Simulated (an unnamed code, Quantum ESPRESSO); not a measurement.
System: KBr, space group Pm-3m.

The structure is cubic, space group Pm-3m (No. 221). The conventional cell has a = 3.833 Å, b = 3.833 Å, c = 3.833 Å, α = 90.00°, β = 90.00°, γ = 90.00°. Nearest to K lie 8 Br at 3.32 Å. Nearest to Br lie 8 K at 3.32 Å. Farther neighbours and most contacts between anions are not listed.

```cif
data_structure
_symmetry_space_group_name_H-M 'P 1'
_symmetry_Int_Tables_number 1
_cell_length_a 3.8327
_cell_length_b 3.8327
_cell_length_c 3.8327
_cell_angle_alpha 90.000
_cell_angle_beta 90.000
_cell_angle_gamma 90.000
_cell_volume 56.30
loop_
_atom_site_label
_atom_site_type_symbol
_atom_site_fract_x
_atom_site_fract_y
_atom_site_fract_z
_atom_site_occupancy
K1 K 0.00000 0.00000 0.00000 1
Br2 Br 0.50000 0.50000 0.50000 1
```

Level of theory: DFT LDA, scalar-relativistic, plane waves, PseudoDojo norm-conserving pseudopotentials, in the unnamed code. Settings: cutoff 979.61 eV, 6×6×6 k-mesh, fixed occupations, 2×2×2 q-mesh.

**Question.** Predict the Born charge (rows field, columns displacement).

Neutrality makes the Born charges add up to zero. The most electronegative element, Br, alone carries negative charge. Mean Born charge (rows field, columns displacement): K1 1.19, Br2 -1.19 e.

Born charge (rows field, columns displacement) (e), principal values of the symmetric part by kind of site:

```tsv
atom	atoms with these values	low	middle	high	mean
K1	1	1.19	1.19	1.19	1.19
Br2	1	-1.19	-1.19	-1.19	-1.19
```

In full for K1:

```
1.19 0.00 0.00
0.00 1.19 0.00
0.00 0.00 1.19
```

The run (unnamed code, DFPT phonons, LDA, KBr, 2 atoms, k-mesh 6×6×6, cutoff 979.6 eV, q-mesh 2×2×2) took 25 s on 4 threads of Arm Neoverse V2, shared host.

[Host names and launcher messages were left out of these logs when they were recorded.]

[Logs are printed without paths, hosts, clocks, repeated set-up lines and the standing remarks that a program may print on its own settings, such as how far it seeks lower states.]

[Hosts, paths, dates, database ids (printed as entryN), source tags and the programs' standing remarks are cut or masked in the printed files.]

[This study's Quantum ESPRESSO runs used version 7.5.]
